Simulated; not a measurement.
# Quasiparticle gap of SbSI (Pna2_1), part 2 of 2

Wanted: the gap of SbSI (Pna2_1) with a many-body correction, and the time that it takes.

LDA, then G0W0 on it, plane waves, PAW. Known limits of the many-body steps: finite bands, screening cutoff and k mesh; no spin-orbit coupling in G0W0; screening cutoff under 40 eV in some runs; crude mesh.

So far. Step 2 (Bands along the symmetry lines): Over mesh and path the gap is 1.545 eV, from k = (0.500, 0.000, 0.150) to k = (0.500, 0.500, 0.000). The least direct gap found is 1.677 eV, at k = (0.500, 0.500, 0.000). On the 4×2×6 mesh alone the same run gives 1.553 eV, so that mesh misses an edge of LDA: 1.553 − 1.545 = +0.008 eV. Step 3 (G0W0 on the 2×2×4 mesh): Over 10 of 12 irreducible mesh points the G0W0 gap is 2.459 eV, from k = (0.000, 0.000, 0.250) to k = (-0.500, -0.500, 0.000).

In doubt: masses and optical values from hybrid runs of this build are listed as unsure (in some of the runs), which bears on the screening that GW takes from such a start.

**4. Spin-orbit coupling in LDA**

This run has two-component orbitals with spin-orbit coupling.

This step: DFT, LDA with spin-orbit coupling, plane waves, PAW.

input.yaml reads:

```yaml
crystal:
  lattice:
    - [9.150549, 0.0, 0.0]
    - [0.0, 10.702902, 0.0]
    - [0.0, 0.0, 4.14322]
  atoms:
    - { symbol: Sb, position: [0.604376, 0.377816, 0.281016] }
    - { symbol: Sb, position: [0.395624, 0.622184, 0.781016] }
    - { symbol: Sb, position: [0.895624, 0.877816, 0.781016] }
    - { symbol: Sb, position: [0.104376, 0.122184, 0.281016] }
    - { symbol: S, position: [0.350023, 0.459803, 0.267326] }
    - { symbol: S, position: [0.649977, 0.540197, 0.767326] }
    - { symbol: S, position: [0.149977, 0.959803, 0.767326] }
    - { symbol: S, position: [0.850023, 0.040197, 0.267326] }
    - { symbol: I, position: [0.009848, 0.68223, 0.260958] }
    - { symbol: I, position: [0.990152, 0.31777, 0.760958] }
    - { symbol: I, position: [0.490152, 0.18223, 0.760958] }
    - { symbol: I, position: [0.509848, 0.81777, 0.260958] }
kpoints:
  mp_grid: { grid: [4, 2, 6] }
  band_path:
    path:
      - [0.0, 0.0, 0.0]
      - [0.5, 0.0, 0.0]
      - [0.5, 0.5, 0.0]
      - [0.0, 0.5, 0.0]
      - [0.0, 0.0, 0.5]
      - [0.5, 0.0, 0.5]
      - [0.5, 0.5, 0.5]
      - [0.0, 0.5, 0.5]
      - [0.5, 0.0, 0.15]
    npoints: 1
hamiltonian:
  xc: lda
scf:
  occupations: { method: fixed }
  n_extra_bands: 16
magnetization:
  noncollinear: true
  spin_orbit: true
output:
  eigenvalues: true
```

Launch:

```sh
$ dft run input.yaml --threads 24 --pin off --max-ram 82944MiB --backend cuda --events-out ev --progress --plain --runs-dir out --devices 1 --max-vram 78GiB
```

Numbers of over 12 decimals in the logs are rounded to 6 here.

Log:

```text
[...]
GPUs: using 1 of 1 available (devices: 1).
[...]
non-collinear run that drives no moment, with spin-orbit: no starting moment large enough to seed its density (crystal.atoms[].spin), no starting occupations that ask for one, no magnetisation constraint and no magnetic field, so the semilocal B_xc is pinned to zero
[...]
Crystal: 12 atoms, lattice volume = 405.776 Å³
Basis set: ecut = 420 eV, 7949 PW (Γ)
Bands: 168, of which v1, the nominal top of the filled ones, is band 152 counted from 1 (151 counted from 0)
Symmetry: 4 space group operations + 4 with time reversal
[...]
k-points: 24 of 48 (time reversal used)
Projection manifold: j_resolved (fully-relativistic pseudo-atomic orbitals)
[...]
SCF iter   1: F=—  HF=-58271.833422 eV  |F-HF|=—  |Δ(HF+E_count)|=         —  Δρ=3.11e-2  dr2=1.37e1  dr2_m=0.00e0 (ungated)  ethr=3.10e-3  |M|=0.00e0 ∫|m|=0.00e0 μB  |m|>n=0.0e0 m-floor=0.0e0 τ_xc=0.0e0  β_m=0.30  ⟨swp⟩=5.2  Hψ=17864  notcnv=0  defer=264
[...]
spin=Noncollinear: Resta preconditioning applied to the charge; magnetization (m_x, m_y, m_z) channels mix plain (no charge-response kernel on spin).
SCF iter   2: F=—  HF=-58269.716047 eV  |F-HF|=—  |Δ(HF+E_count)|=    2.12e0  Δρ=1.79e-2  dr2=3.49e0  dr2_m=0.00e0 (ungated)  ethr=3.10e-3  |M|=0.00e0 ∫|m|=0.00e0 μB  |m|>n=0.0e0 m-floor=0.0e0 τ_xc=0.0e0  β_m=0.45  ⟨swp⟩=2.9  Hψ=5134  notcnv=0  defer=256
[...]
SCF iter   4: F=—  HF=-58268.983802 eV  |F-HF|=—  |Δ(HF+E_count)|=   2.53e-2  Δρ=1.17e-3  dr2=8.08e-3  dr2_m=0.00e0 (ungated)  ethr=9.22e-5  |M|=0.00e0 ∫|m|=0.00e0 μB  |m|>n=0.0e0 m-floor=0.0e0 τ_xc=0.0e0  β_m=0.78  ⟨swp⟩=3.0  Hψ=6660  notcnv=0  defer=288
[...]
SCF 1 converged in 9 iterations: F = -58268.983708 eV  dr2 = 9.78e-8
[...]
SCF converged after 9 iterations
[...]
```

Elapsed: 3.3 s, on 1 × NVIDIA GB200 (shared by 2 runs) with 24 threads of Arm Neoverse V2, shared host; peak memory 1.8 GiB; 36 s of CPU time.

This step gave:

- gap: 1.333 eV
- valence top at: k = (0.500, 0.000, 0.150)
- conduction bottom at: S
- least direct gap: 1.505 eV

Over mesh and listed points the gap is 1.333 eV, from k = (0.500, 0.000, 0.150) to k = (0.500, 0.500, 0.000). The least direct gap found is 1.505 eV, at k = (0.500, 0.500, 0.000). On the 4×2×6 mesh alone the same run gives 1.345 eV, so that mesh misses an edge of LDA+SOC: 1.345 − 1.333 = +0.012 eV. LDA+SOC against LDA: 1.333 − 1.545 = −0.212 eV, with the same mesh, set of files (read in its fully relativistic form for the spin-orbit run) and cutoff, and both edges at the same k points. The spin-orbit run sees mesh and listed points alone, so its gap is an upper bound: the coupling can move an edge off these points, the more so as this crystal has no centre of inversion, and the change over the zone, its sign included where it is small, is not known.

**5. Side by side**

Each gap is the least one over the points named; times are wall times on shared hosts, not benchmarks. A G0W0 time includes the run's own self-consistent start. Runs with listed points see these and the mesh alone, so an edge that moves elsewhere is missed. Rows marked * are further runs, not shown as steps, whose inputs differ from the G0W0 step on the same start in the columns given; solver thresholds can differ too. Symmetry makes (0.500, 0.500, 0.000) and (-0.500, -0.500, 0.000) one point.

```
    level   mesh       files, cutoff   bands summed, screening                            points  gap (eV)             valence top        conduction bottom  least direct gap (eV)   time
      LDA  4×2×6  soft_2 PAW, 420 eV                         -                     mesh and path     1.545   (0.500, 0.000, 0.150)    (0.500, 0.500, 0.000)                  1.677  2.6 s
  LDA+SOC  4×2×6  soft_2 PAW, 420 eV                         -            mesh and listed points     1.333   (0.500, 0.000, 0.150)    (0.500, 0.500, 0.000)                  1.505  3.3 s
G0W0@LDA*  2×2×4  soft_2 PAW, 420 eV                227, 30 eV  10 of 12 irreducible mesh points     2.363   (0.000, 0.000, 0.250)  (-0.500, -0.500, 0.000)                  2.446  6.2 s
G0W0@LDA*  2×2×4  soft_2 PAW, 420 eV                504, 60 eV  10 of 12 irreducible mesh points     2.405   (0.000, 0.000, 0.250)  (-0.500, -0.500, 0.000)                  2.475   12 s
 G0W0@LDA  2×2×4  soft_2 PAW, 420 eV               997, 100 eV  10 of 12 irreducible mesh points     2.459   (0.000, 0.000, 0.250)  (-0.500, -0.500, 0.000)                  2.514   47 s
G0W0@LDA*  2×2×2  soft_2 PAW, 420 eV                504, 60 eV     all 8 irreducible mesh points     2.403  (-0.500, 0.000, 0.000)  (-0.500, -0.500, 0.000)                  2.433  5.5 s
G0W0@LDA*  2×2×4  soft_2 PAW, 420 eV  504, 60 eV, plasmon pole  10 of 12 irreducible mesh points     2.405   (0.000, 0.000, 0.250)  (-0.500, -0.500, 0.000)                  2.490   13 s
```

Computed less measured, in eV, for the reports listed at the start; nothing is added to the computed values:

| row | computed (eV) | 2 eV (quoted 2022) |
| --- | --- | --- |
| LDA, gap | 1.545 | −0.455 |
| LDA+SOC, gap | 1.333 | −0.667 |
| G0W0@LDA, gap | 2.459 | +0.459 |
| G0W0@LDA, least direct gap | 2.514 | +0.514 |

**6. Results**

| Item | Value |
| --- | --- |
| LDA gap over mesh and path | 1.545 eV, from k = (0.500, 0.000, 0.150) to k = (0.500, 0.500, 0.000) |
| G0W0@LDA gap over 10 of 12 irreducible mesh points | 2.459 eV, from k = (0.000, 0.000, 0.250) to k = (-0.500, -0.500, 0.000) |
| LDA+SOC gap over mesh and listed points | 1.333 eV |
| GW settings | 2×2×4 mesh, 921 empty bands, screening to 100 eV |
| known limits | finite bands, screening cutoff and k mesh; no spin-orbit coupling in G0W0; screening cutoff under 40 eV in some runs; crude mesh |

**Reading.** Over 10 of 12 irreducible mesh points the G0W0 gap is 2.459 eV, from k = (0.000, 0.000, 0.250) to k = (-0.500, -0.500, 0.000). The LDA gap of this run on the mesh is 1.633 eV. Other states bound it: the two that bound the G0W0 gap lie 1.684 eV apart in LDA, so state for state the correction is 2.459 − 1.684 = +0.775 eV, while gap against gap it is 2.459 − 1.633 = +0.826 eV. The valence state moves by 4.425 − 4.706 = −0.281 eV and the conduction state by 6.884 − 6.390 = +0.494 eV, on the run's own scale; with 227 bands the edge states move by +0.384 and +1.063 eV, so the split between the edges depends on the bands and cutoff. Over mesh and path, LDA puts the valence top at k = (0.500, 0.000, 0.150), where no G0W0 correction was computed. The G0W0 gap over the whole zone is therefore not known from this run; at its settings it can only be equal to or under the 2.459 eV found, and no correction is carried over from another point. For the start itself the gap is 1.545 eV over mesh and path and 1.633 eV on the mesh of the G0W0 run, in runs that differ in mesh (4×2×6 and 2×2×4). From 227 bands and 30 eV to 997 bands and 100 eV the gap moves by 2.459 − 2.363 = +0.096 eV (rung by rung 2.363, 2.405, 2.459 eV); bands and screening cutoff rise together, so their parts are not told apart. A line in one over the bands through the two highest rungs gives 2.459 + (2.459 − 2.405) × 504 / (997 − 504) = 2.514 eV, and through the pair below 2.405 + (2.405 − 2.363) × 227 / (504 − 227) = 2.439 eV. The two differ by 0.075 eV, not under the 0.030 eV asked, so the law does not hold well over these rungs and the limit is not known. With the 2×2×2 mesh in place of the 2×2×4 mesh and all else as in the G0W0@LDA row with 504 bands, the gap differs by 2.403 − 2.405 = −0.002 eV, and that of the start by 1.621 − 1.633 = −0.012 eV; an edge lies at another k point, so this need not be the shift of one pair of states. With the plasmon pole model in place of the contour deformation model and all else as in the G0W0@LDA row with 504 bands, the gap differs by 2.405 − 2.405 = +0.000 eV. G0W0 on other starts in this series, not shown as steps and not all at these settings: 2.756 eV on HSE06 (2×2×4, soft_2 PAW, 504 bands, 60 eV) and 2.947 eV on PBE0 (2×2×4, soft_2 PAW, 504 bands, 60 eV). LDA+SOC against LDA: 1.333 − 1.545 = −0.212 eV, with the same mesh, set of files (read in its fully relativistic form for the spin-orbit run) and cutoff, and both edges at the same k points. The spin-orbit run sees mesh and listed points alone, so its gap is an upper bound: the coupling can move an edge off these points, the more so as this crystal has no centre of inversion, and the change over the zone, its sign included where it is small, is not known. What spin-orbit coupling does to the G0W0 levels was not computed, so no sum with the G0W0 gap is formed. Against experiment, G0W0@LDA at 2.459 eV lies +0.459 eV from 2 eV (quoted 2022). The differences hold parts that these runs do not separate: finite bands, cutoffs and mesh, points of the zone that were not corrected, the start of G0W0, spin-orbit coupling missing from it, static nuclei, no electron-hole attraction, a cell that is not a measured one, and what each experiment reads as the gap. How much each gives is not known from the steps shown. The G0W0 runs are scalar-relativistic. G0W0@LDA runs of this series with other atomic data on the same mesh, not shown as steps, give 2.404 eV (hard PAW, 520 eV, 516 bands, screening to 60 eV; the table's row with the same empty bands and screening cutoff has 2.405 eV); where bands and cutoffs differ too, the part of the files is not isolated. A screening cutoff under 40 eV is crude: G0W0@LDA with 227 bands at 30 eV. The 2×2×2 mesh is crude for this cell: the images of its supercell lie only 8 Å apart.

[Paths, hosts, dates, memory and timing lines, banners, echoed tables and standing remarks are left out of the program output.]

[Logs are printed without paths, hosts, clocks, repeated set-up lines and the standing remarks that a program may print on its own settings, such as how far it seeks lower states.]

[Runs of the session that timed out or met a known fault of the program may be left out.]

[Cells called generated may have been cut or substituted from an entry of the Crystallography Open Database or the Materials Project.]

[Hosts, paths, dates, database ids (printed as entryN), source tags and the programs' standing remarks are cut or masked in the printed files.]

[Where an RPA ε∞ is given, it is that of the G0W0 mesh and is not shown converged in it. Names of k-points follow the symmetry that the program found, which can be lower than the space group named. Band edges on a path are those of the sampled points; other points can move an edge, and change direct to indirect where valleys lie close.]

[Hybrid gaps are those of their k-mesh and are not shown converged in it.]
